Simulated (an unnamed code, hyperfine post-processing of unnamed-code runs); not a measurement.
# Na3CoPCO7: working out a paramagnetic 31P shift

A spin-polarised calculation (DFT, PBEsol+U, plane-wave PAW, default files (PAW set soft_2), collinear spin, scalar-relativistic; the unnamed code) with all Co moments parallel (S = 1.5 each) puts a spin density ρ↑ − ρ↓ of 0.2404 e/Å³, counted along the moments, at one P nucleus (4 Co through links of 127 to 134° (3) and 138° (1)). Take g = 2, spin-only moments and Θ = 0 K (a pure Curie law); γ/2π of 31P is 17.2515 MHz/T.

**Task.** Find the contact field, the hyperfine constant and the contact shift at 298 K and 400 K, supposing that the crystal is a paramagnet with these local moments at both.

1. A spin density ρ_s carries a moment density μB ρ_s, and the contact field is B_c = (2μ₀/3) μB ρ_s. For 1 e/Å³ that is 7.769 T, so B_c = 1.868 T.

2. With H = A S·I summed over the ions, A = γB_c/(2πS) = 17.2515 × 1.868 / 1.5 = 21.5 MHz.

3. In a field B0 the paramagnet reaches only a fraction of saturation, M/M_sat = g μB (S + 1) B0 / [3 k_B (T − Θ)]. At 298 K this is 3.7568e-03 per tesla, or 0.883 % at 2.35 T.

4. The shift is that fraction of B_c over B0, so B0 drops out: δ = 1.868 × 3.7568e-03 × 10⁶ = 7020 ppm at 298 K.

5. At 400 K it scales by (298 − Θ)/(400 − Θ) = 0.745, to 5230 ppm.

6. The sign says that the spin at the nucleus is parallel to the Co moments, as where half-filled orbitals delocalise onto the site. Over this level and the 2 others of the session's ladder with the same moment and an open gap (any hybrids aside), the field runs from 1.84 to 1.88 T. Orbital and pseudocontact parts are not included.

The run (unnamed code, SCF and fields at the nuclei, PBEsol+U, spin-polarised, Na3CoPCO7, 26 atoms, k-mesh 5×4×3, cutoff 420 eV) took 77 s on 8 threads of Arm Neoverse N1, shared host.

[Hosts, paths, dates, database ids (printed as entryN), source tags and the programs' standing remarks are cut or masked in the printed files.]
